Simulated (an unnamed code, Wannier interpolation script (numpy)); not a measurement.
# ZnAg: cost and accuracy of the Hall conductivities

Cheaper and tighter settings are run for ZnAg. Which results move, and what do they cost?

Calculated with the unnamed code; PBE, plane waves, spinors with spin–orbit coupling; Wannier interpolation.

## 1. The structure

It takes space group Pm-3m (No. 221, cubic). Conventional cell: a = 3.156 Å, b = 3.156 Å, c = 3.156 Å, α = 90.00°, β = 90.00°, γ = 90.00°. Zn has 8 Ag at 2.73 Å nearest. Nearest to Ag lie 8 Zn at 2.73 Å. Farther neighbours are not listed.

As a file:

```cif
data_structure
_symmetry_space_group_name_H-M 'P 1'
_symmetry_Int_Tables_number 1
_cell_length_a 3.1560
_cell_length_b 3.1560
_cell_length_c 3.1560
_cell_angle_alpha 90.000
_cell_angle_beta 90.000
_cell_angle_gamma 90.000
_cell_volume 31.43
loop_
_atom_site_label
_atom_site_type_symbol
_atom_site_fract_x
_atom_site_fract_y
_atom_site_fract_z
_atom_site_occupancy
Zn1 Zn 0.50000 0.50000 0.50000 1
Ag2 Ag 0.00000 0.00000 0.00000 1
```

The cell is taken from the Crystallography Open Database. 

## 2. The state with spin–orbit coupling, the unnamed code

Without spin–orbit coupling the spin Hall conductivity of a non-magnetic crystal vanishes, so the run uses two-component states. It also sets the energy scale for the windows of the Wannier step. A path through the zone is solved too, as a test for the model.

Input file input.yaml:

```yaml
crystal:
  lattice:
    - [3.156, 0.0, 0.0]
    - [0.0, 3.156, 0.0]
    - [0.0, 0.0, 3.156]
  atoms:
    - { symbol: Zn, position: [0.5, 0.5, 0.5] }
    - { symbol: Ag, position: [0.0, 0.0, 0.0] }
kpoints:
  mp_grid: { grid: [5, 5, 5] }
  band_path:
    path:
      - [0.0, 0.0, 0.0]
      - [0.0, 0.5, 0.0]
      - [0.5, 0.5, 0.0]
      - [0.0, 0.0, 0.0]
      - [0.5, 0.5, 0.5]
      - [0.0, 0.5, 0.0]
    npoints: 15
scf:
  occupations: { method: fermi_dirac, width: 0.05 }
  n_extra_bands: 15
  max_iter: 120
hamiltonian:
  xc: pbe
magnetization:
  noncollinear: true
  spin_orbit: true
output:
  write_bands: true
  eigenvalues: true
checkpoint:
  write: ck
```

On the command line:

```console
$ dft run input.yaml --threads 4 --pin off --max-ram 9216MiB --backend cpu --events-out ev --progress --plain --runs-dir out
```

Numbers of over 12 decimals in the logs are rounded to 6 here.

Log:

```text
scf.n_extra_bands = 15 over 31 filled bands (N_el = 31.0): the run solves 46 bands
Engine: dft, x86_64-unknown-linux-gnu
Pseudopotentials: kind: paw_fr
Pseudopotential: Zn, paw_fr, valence charge 12, recommended cutoff 420 eV (normal), Zn.paw#standard-fr
Pseudopotential: Ag, paw_fr, valence charge 19, recommended cutoff 420 eV (normal), Ag.paw#standard-fr
Functional definition: PBE
[...]
k-point 0: bands = [... 27 lower, 10.6705, 10.9816, 10.9816, 20.0883, 20.0883, 20.5206, 20.5206, 20.5206, ... 11 higher]
  k-point 1: bands = [... 27 lower, 10.4959, 10.8133, 10.8133, 16.9504, 16.9504, 21.2962, 21.2962, 21.5873, ... 11 higher]
  k-point 2: bands = [... 27 lower, 10.1168, 10.6875, 10.6875, 13.1785, 13.1785, 23.9998, 23.9998, 24.2906, ... 11 higher]
  k-point 9: bands = [... 27 lower, 10.9667, 15.0501, 15.0501, 17.4992, 17.4992, 18.1024, 18.1024, 18.2127, ... 11 higher]
[key lines of the parts left out:]
SCF converged after 8 iterations
Magnetization: |M| = 0.0000 μB,  M = (+0.0000, +0.0000, +0.0000) μB
Free energy (F): -10912.114131 eV
Fermi energy:    15.062324 eV
```

Run time: 2.3 s. Hardware: 4 threads of AMD EPYC 9R45 (Zen 5), shared host; peak memory 0.52 GiB.

Numbers from this step:

```yaml
fermi_energy: 15.06 eV
```

The run, held to time reversal, converged; its Fermi energy lies at 15.06 eV on this program's zero.

## 3. Wannier functions

Hall sums need up to millions of k-points, far too many to solve directly. Wannier functions carry the Hamiltonian from a coarse mesh to any point. States in the frozen window are kept exactly on the mesh, and the wide outer window gives the s and p orbitals states to project on.

Trial orbitals: Zn 4s, Zn 4p, Zn 3d, Ag 5s, Ag 5p and Ag 4d (36 spinor functions). The windows are counted from the Fermi energy of the run before: outer to 39.6 eV above it, frozen to 2.0 eV.

input.yaml, the sections that differ from step 2:

```yaml
kpoints:
  mp_grid: { grid: [5, 5, 5] }
checkpoint:
  read: ck
output:
  wannier:
    kmesh: [4, 4, 4]
    projections:
      - { species: Zn, l: s, shell: 4 }
      - { species: Zn, l: p, shell: 4 }
      - { species: Zn, l: d, shell: 3 }
      - { species: Ag, l: s, shell: 5 }
      - { species: Ag, l: p, shell: 5 }
      - { species: Ag, l: d, shell: 4 }
    seedname: w
    disentanglement: { window: [5.44, 54.71], frozen_window: [5.44, 17.06] }
# crystal, scf, hamiltonian, magnetization: as in step 2
```

Log:

```text
Zn: the file doesn't list 4p, so it is added from the neutral free atom; the dataset's partial waves leave at most 2.0e-4 of an orbital's norm unspanned inside its sphere
Ag: the file doesn't list 5p, so it is added from the neutral free atom; the dataset's partial waves leave at most 1.1e-2 of an orbital's norm unspanned inside its sphere
[...]
Crystal: 2 atoms, lattice volume = 31.435 Å³
[...]
k-point 0: bands = [... 27 lower, 10.6706, 10.9816, 10.9816, 20.0883, 20.0883, 20.5206, 20.5206, 20.5206, ... 11 higher]
  k-point 1: bands = [... 27 lower, 10.4959, 10.8133, 10.8133, 16.9504, 16.9504, 21.2962, 21.2962, 21.5873, ... 11 higher]
  k-point 2: bands = [... 27 lower, 10.1168, 10.6875, 10.6875, 13.1785, 13.1785, 23.9998, 23.9998, 24.2906, ... 11 higher]
  k-point 9: bands = [... 27 lower, 10.9668, 15.0501, 15.0501, 17.4992, 17.4992, 18.1025, 18.1025, 18.2127, ... 11 higher]
[key lines of the parts left out:]
SCF converged after 3 iterations
Magnetization: |M| = 0.0000 μB,  M = (+0.0000, +0.0000, +0.0000) μB
Free energy (F): -10912.114131 eV
Fermi energy:    15.062331 eV
```

Run time: 4 s. Hardware: 4 threads; peak memory 0.66 GiB; 11 s of CPU time.

The run warns that some states missed the solver's threshold; the test on the path below shows whether that reached the model.

The run wrote the overlaps, projections and energies for the next step.

## 4. Interpolation on dense meshes

Now the model is summed over the zone. Several meshes show the convergence; the finer ones use the symmetry of the state to skip equivalent points.

A script picks the subspace from the projections, lowers the spread by a short descent, and takes spin and orbital operators from the orthonormalised projections. Pairs of states closer than 0.02 eV are damped in the spin and orbital sums (the key broadening serves the optics alone). Meshes are rounded to multiples of the Wannier mesh, and the results are averaged over the point group, which imposes its zeros and equalities. The tops of the windows are set anew from the energies on the Wannier mesh. 

Input file berry.in:

```
seed = w
model = projections
fermi_energy = 15.06232
temperature = 100
threads = 4
electrons = 23
meshes = 24 24 24  52 52 52  80 80 80
reduce_mesh = true
outer_window = 5.44 53.44
frozen_window = 5.44 17.06
subspace_iterations = 15
spread_steps = 150
start = atomic
broadening = 0.1
bands_file = bands.tsv
path = 0 0 0  0 0.5 0  0.5 0.5 0  0 0 0  0.5 0.5 0.5  0 0.5 0
check_window = 1.5
```

On the command line:

```console
$ python berry.py berry.in
```

Log:

```text
Wannier interpolation of Berry-phase quantities

 bands 86, functions 36, k-points 64 (4 4 4), neighbours 6
 states in the outer window: 64 to 74; frozen: 22 to 26
 subspace: Omega_I = 21.1997 A^2 after 15 iterations; least singular value of the projections 1.01e-01; spread descent 28 steps; share on the trial orbitals 0.9903
 total spread 34.4000 A^2
   n      centre (A)                     spread (A^2)
   1    1.5780    1.5780    1.5780     1.3647
   2    1.5780    1.5780    1.5780     1.3647
   3    1.5780    1.5780    1.5780     1.4691
   4    1.5780    1.5780    1.5780     1.4691
   5    1.5780    1.5780    1.5780     1.4692
   6    1.5780    1.5780    1.5780     1.4692
[...]
sums are averaged over 96 operations of the point group (48 with time reversal)
 Fermi level of the model for 23 electrons at 100 K: 15.0886 eV (+26 meV from the typed one)

 bands on the path within 1.5 eV of the Fermi level: miss against the run's own, r.m.s. 94.6 meV, largest 251 meV (98 levels)
 model ready after 4 s

 anomalous Hall conductivity at the Fermi level (S/cm)
   mesh            T = 0: yz          zx          xy    |  T: yz          zx          xy       seconds   points summed
   24   24   24          0.0         0.0         0.0  |         0.0         0.0         0.0       4.8     13824
   52   52   52          0.0         0.0         0.0  |         0.0         0.0         0.0       2.2      5376
   80   80   80          0.0         0.0         0.0  |         0.0         0.0         0.0       6.3     18304
 mesh 24 24 24: spin Hall z:xy x:yz y:zx     -26.8     -26.8     -26.8; orbital    -105.6    -105.6    -105.6; Nernst   0.000   0.000   0.000
 mesh 52 52 52: spin Hall z:xy x:yz y:zx      -8.8      -8.8      -8.8; orbital    -174.1    -174.1    -174.1; Nernst   0.000   0.000   0.000
 mesh 80 80 80: spin Hall z:xy x:yz y:zx      -5.8      -5.8      -5.8; orbital    -170.6    -170.6    -170.6; Nernst   0.000   0.000   0.000
 largest part removed by the averaging on the shifted mesh 24 24 24 (noise of model and mesh): ahc 0, shc 34, ohc 121

 at the Fermi level, T = 100 K: states below 22.996, density of states 0.443 /eV a cell
[...]
plasma energies xx yy zz (eV):    9.141    9.141    9.141
[...]
spin Hall conductivity ((hbar/e) S/cm); rows current, columns field
   x         0.0        0.0        0.0
             0.0        0.0       -5.8
             0.0        5.8        0.0
   y         0.0        0.0        5.8
             0.0        0.0        0.0
            -5.8        0.0        0.0
   z         0.0       -5.8        0.0
             5.8        0.0        0.0
             0.0        0.0        0.0
 orbital (atom-centred) Hall conductivity ((hbar/e) S/cm); rows current, columns field
   x         0.0        0.0        0.0
             0.0        0.0     -170.6
             0.0      170.6        0.0
   y         0.0        0.0      170.6
             0.0        0.0        0.0
          -170.6        0.0        0.0
   z         0.0     -170.6        0.0
           170.6        0.0        0.0
             0.0        0.0        0.0
[...]
done after 17 s
```

It took 17 s on 4 threads; peak memory 0.34 GiB.

The model misses the run's bands near the Fermi energy by more than 50 meV r.m.s. or 400 meV, so its sums are not taken as properties.

Numbers from this step:

```yaml
least_singular_value_of_the_projections: 0.1006
miss_along_the_path_near_the_fermi_energy_r_m_s: 0.09459 eV
miss_along_the_path_near_the_fermi_energy_largest: 0.2512 eV
```

## 5. SCF on spinors, the unnamed code

The chain is run anew with the self-consistent mesh and the top of the frozen window raised together, so their effects aren't told apart.

input.yaml, the sections that differ from step 3:

```yaml
kpoints:
  mp_grid: { grid: [7, 7, 7] }
  band_path:
    path:
      - [0.0, 0.0, 0.0]
      - [0.0, 0.5, 0.0]
      - [0.5, 0.5, 0.0]
      - [0.0, 0.0, 0.0]
      - [0.5, 0.5, 0.5]
      - [0.0, 0.5, 0.0]
    npoints: 15
output:
  write_bands: true
  eigenvalues: true
checkpoint:
  write: ck
# crystal, scf, hamiltonian, magnetization: as in step 3
```

On the command line:

```console
$ dft run input.yaml --threads 4 --pin off --max-ram 9216MiB --backend cpu --events-out ev --progress --plain --runs-dir out
```

Log:

```text
[...]
Crystal: 2 atoms, lattice volume = 31.435 Å³
Basis set: ecut = 420 eV, 619 PW (Γ)
Bands: 46, of which v1, the nominal top of the filled ones, is band 31 counted from 1 (30 counted from 0)
Symmetry: 48 space group operations + 48 with time reversal
[...]
k-points: 20 of 343
Projection manifold: j_resolved (fully-relativistic pseudo-atomic orbitals)
[...]
k-point 0: bands = [... 27 lower, 10.6530, 10.9642, 10.9642, 20.0874, 20.0874, 20.5197, 20.5197, 20.5197, ... 11 higher]
  k-point 1: bands = [... 27 lower, 10.5696, 10.8575, 10.8575, 18.2093, 18.2093, 20.7937, 20.7937, 21.0779, ... 11 higher]
  k-point 2: bands = [... 27 lower, 10.3021, 10.7262, 10.7262, 15.1283, 15.1283, 22.2983, 22.2983, 22.5935, ... 11 higher]
  k-point 19: bands = [... 27 lower, 11.0348, 16.0112, 16.0112, 17.4541, 17.4541, 18.3411, 18.3411, 18.4746, ... 11 higher]
[key lines of the parts left out:]
SCF converged after 8 iterations
Magnetization: |M| = 0.0000 μB,  M = (+0.0000, +0.0000, +0.0000) μB
Free energy (F): -10912.113206 eV
Fermi energy:    15.181797 eV
```

Wall time 1.6 s (4 threads); peak memory 0.53 GiB; 5.5 s of CPU time.

This step gave:

| Item | Value |
| --- | --- |
| Fermi energy | 15.18 eV |

The run, held to time reversal, converged; its Fermi energy lies at 15.18 eV on this program's zero.

Against the run before, the free energy moves by 0.46 meV an atom.

## 6. Wannier functions

The Wannier step is made anew for this run.

Trial orbitals: Zn 4s, Zn 4p, Zn 3d, Ag 5s, Ag 5p and Ag 4d (36 spinor functions). The windows are counted from the Fermi energy of the run before: outer to 39.6 eV above it, frozen to 3.0 eV.

input.yaml, the sections that differ from step 5:

```yaml
kpoints:
  mp_grid: { grid: [7, 7, 7] }
checkpoint:
  read: ck
output:
  wannier:
    kmesh: [4, 4, 4]
    projections:
      - { species: Zn, l: s, shell: 4 }
      - { species: Zn, l: p, shell: 4 }
      - { species: Zn, l: d, shell: 3 }
      - { species: Ag, l: s, shell: 5 }
      - { species: Ag, l: p, shell: 5 }
      - { species: Ag, l: d, shell: 4 }
    seedname: w
    disentanglement: { window: [5.44, 54.83], frozen_window: [5.44, 18.18] }
# crystal, scf, hamiltonian, magnetization: as in step 5
```

Log:

```text
[...]
Crystal: 2 atoms, lattice volume = 31.435 Å³
Basis set: ecut = 420 eV, 619 PW (Γ)
Bands: 46, of which v1, the nominal top of the filled ones, is band 31 counted from 1 (30 counted from 0)
Symmetry: 48 space group operations + 48 with time reversal
[...]
k-points: 20 of 343
Projection manifold: j_resolved (fully-relativistic pseudo-atomic orbitals)
[...]
k-point 0: bands = [... 27 lower, 10.6530, 10.9641, 10.9641, 20.0874, 20.0874, 20.5197, 20.5197, 20.5197, ... 11 higher]
  k-point 1: bands = [... 27 lower, 10.5695, 10.8574, 10.8574, 18.2093, 18.2093, 20.7937, 20.7937, 21.0779, ... 11 higher]
  k-point 2: bands = [... 27 lower, 10.3021, 10.7261, 10.7261, 15.1283, 15.1283, 22.2983, 22.2983, 22.5935, ... 11 higher]
  k-point 19: bands = [... 27 lower, 11.0348, 16.0112, 16.0112, 17.4541, 17.4541, 18.3411, 18.3411, 18.4746, ... 11 higher]
[key lines of the parts left out:]
SCF converged after 3 iterations
Magnetization: |M| = 0.0000 μB,  M = (+0.0000, +0.0000, +0.0000) μB
Free energy (F): -10912.113206 eV
Fermi energy:    15.181785 eV
```

The job ended after 4 s (4 threads; peak memory 0.69 GiB).

The run warns that some states missed the solver's threshold; the test on the path below shows whether that reached the model.

The run wrote the overlaps, projections and energies for the next step.

## 7. Sums over the zone

The script again builds its own model from the overlaps and sums it.

berry.in, as its differences from that of step 4:

```diff
@@ -2,3 +2,3 @@
 model = projections
-fermi_energy = 15.06232
+fermi_energy = 15.18180
 temperature = 100
@@ -8,4 +8,4 @@
 reduce_mesh = true
-outer_window = 5.44 53.44
-frozen_window = 5.44 17.06
+outer_window = 5.44 53.43
+frozen_window = 5.44 18.18
 subspace_iterations = 15
```

On the command line:

```console
$ python berry.py berry.in
```

Log:

```text
Wannier interpolation of Berry-phase quantities

 bands 86, functions 36, k-points 64 (4 4 4), neighbours 6
 states in the outer window: 64 to 74; frozen: 22 to 28
 subspace: Omega_I = 21.8467 A^2 after 15 iterations; least singular value of the projections 1.01e-01; spread descent 28 steps; share on the trial orbitals 0.9924
 total spread 35.4155 A^2
   n      centre (A)                     spread (A^2)
   1    1.5780    1.5780    1.5780     1.4285
   2    1.5780    1.5780    1.5780     1.4285
   3    1.5780    1.5780    1.5780     1.5286
   4    1.5780    1.5780    1.5780     1.5286
   5    1.5780    1.5780    1.5780     1.5286
   6    1.5780    1.5780    1.5780     1.5286
[...]
sums are averaged over 96 operations of the point group (48 with time reversal)
 Fermi level of the model for 23 electrons at 100 K: 14.9531 eV (-229 meV from the typed one)

 bands on the path within 1.5 eV of the Fermi level: miss against the run's own, r.m.s. 114.2 meV, largest 270 meV (102 levels)
 model ready after 4 s

 anomalous Hall conductivity at the Fermi level (S/cm)
   mesh            T = 0: yz          zx          xy    |  T: yz          zx          xy       seconds   points summed
   24   24   24          0.0         0.0         0.0  |         0.0         0.0         0.0       5.1     13824
   52   52   52          0.0         0.0         0.0  |         0.0         0.0         0.0       2.0      5376
   80   80   80          0.0         0.0         0.0  |         0.0         0.0         0.0       6.5     18304
 mesh 24 24 24: spin Hall z:xy x:yz y:zx     -25.9     -25.9     -25.9; orbital     -14.7     -14.7     -14.7; Nernst   0.000   0.000   0.000
 mesh 52 52 52: spin Hall z:xy x:yz y:zx     -11.5     -11.5     -11.5; orbital    -126.5    -126.5    -126.5; Nernst   0.000   0.000   0.000
 mesh 80 80 80: spin Hall z:xy x:yz y:zx      -5.1      -5.1      -5.1; orbital    -102.2    -102.2    -102.2; Nernst   0.000   0.000   0.000
 largest part removed by the averaging on the shifted mesh 24 24 24 (noise of model and mesh): ahc 0, shc 14, ohc 233

 at the Fermi level, T = 100 K: states below 23.000, density of states 0.557 /eV a cell
[...]
plasma energies xx yy zz (eV):    9.557    9.557    9.557
[...]
spin Hall conductivity ((hbar/e) S/cm); rows current, columns field
   x         0.0        0.0        0.0
             0.0        0.0       -5.1
             0.0        5.1        0.0
   y         0.0        0.0        5.1
             0.0        0.0        0.0
            -5.1        0.0        0.0
   z         0.0       -5.1        0.0
             5.1        0.0        0.0
             0.0        0.0        0.0
 orbital (atom-centred) Hall conductivity ((hbar/e) S/cm); rows current, columns field
   x         0.0        0.0        0.0
             0.0        0.0     -102.2
             0.0      102.2        0.0
   y         0.0        0.0      102.2
             0.0        0.0        0.0
          -102.2        0.0        0.0
   z         0.0     -102.2        0.0
           102.2        0.0        0.0
             0.0        0.0        0.0
[...]
done after 17 s
```

Run time: 18 s. Hardware: 4 threads; peak memory 0.34 GiB.

The model misses the run's bands near the Fermi energy by more than 50 meV r.m.s. or 400 meV, so its sums are not taken as properties.

This step gave:

* least singular value of the projections: 0.1006
* miss along the path near the Fermi energy, r.m.s.: 0.1142 eV
* miss along the path near the Fermi energy, largest: 0.2705 eV

## 8. The state with spin–orbit coupling, the unnamed code

The chain is run anew with the self-consistent mesh, the Wannier mesh and the top of the frozen window raised together, so their effects aren't told apart.

input.yaml, the sections that differ from step 6:

```yaml
kpoints:
  mp_grid: { grid: [8, 8, 8] }
  band_path:
    path:
      - [0.0, 0.0, 0.0]
      - [0.0, 0.5, 0.0]
      - [0.5, 0.5, 0.0]
      - [0.0, 0.0, 0.0]
      - [0.5, 0.5, 0.5]
      - [0.0, 0.5, 0.0]
    npoints: 15
output:
  write_bands: true
  eigenvalues: true
checkpoint:
  write: ck
# crystal, scf, hamiltonian, magnetization: as in step 6
```

On the command line:

```console
$ dft run input.yaml --threads 4 --pin off --max-ram 9216MiB --backend cpu --events-out ev --progress --plain --runs-dir out
```

Log:

```text
[...]
Crystal: 2 atoms, lattice volume = 31.435 Å³
Basis set: ecut = 420 eV, 619 PW (Γ)
Bands: 46, of which v1, the nominal top of the filled ones, is band 31 counted from 1 (30 counted from 0)
Symmetry: 48 space group operations + 48 with time reversal
[...]
k-points: 35 of 512
Projection manifold: j_resolved (fully-relativistic pseudo-atomic orbitals)
[...]
k-point 0: bands = [... 27 lower, 10.6637, 10.9749, 10.9749, 20.0874, 20.0874, 20.5197, 20.5197, 20.5197, ... 11 higher]
  k-point 1: bands = [... 27 lower, 10.6014, 10.8885, 10.8885, 18.5956, 18.5956, 20.6699, 20.6699, 20.9500, ... 11 higher]
  k-point 2: bands = [... 27 lower, 10.3884, 10.7627, 10.7627, 15.8662, 15.8662, 21.8476, 21.8476, 22.1417, ... 11 higher]
  k-point 34: bands = [... 27 lower, 11.1467, 16.7213, 16.7213, 18.8547, 18.8547, 19.2985, 19.2985, 19.2985, ... 11 higher]
[key lines of the parts left out:]
SCF converged after 8 iterations
Magnetization: |M| = 0.0000 μB,  M = (+0.0000, +0.0000, +0.0000) μB
Free energy (F): -10912.110139 eV
Fermi energy:    14.852096 eV
```

The job ended after 1.9 s (4 threads; peak memory 0.57 GiB; 6.7 s of CPU time).

Read from the output:

* Fermi energy: 14.85 eV

The run, held to time reversal, converged; its Fermi energy lies at 14.85 eV on this program's zero.

Against the run before, the free energy moves by 1.5 meV an atom.

(Continued in part 2 of 2.)

[Logs and program files are shortened in this print: banners, set-up blocks, solver, clock and traceback lines can be left out without a mark of their own.]

[Logs are printed without paths, hosts, clocks, repeated set-up lines and the standing remarks that a program may print on its own settings, such as how far it seeks lower states.]

[Hosts, paths, dates, database ids (printed as entryN), source tags and the programs' standing remarks are cut or masked in the printed files.]

[Where a cell is said to come from a database of computed structures, the database is the Materials Project.]

[Lattice constants of own cells that a recipe calls measured were typed without a cited source.]
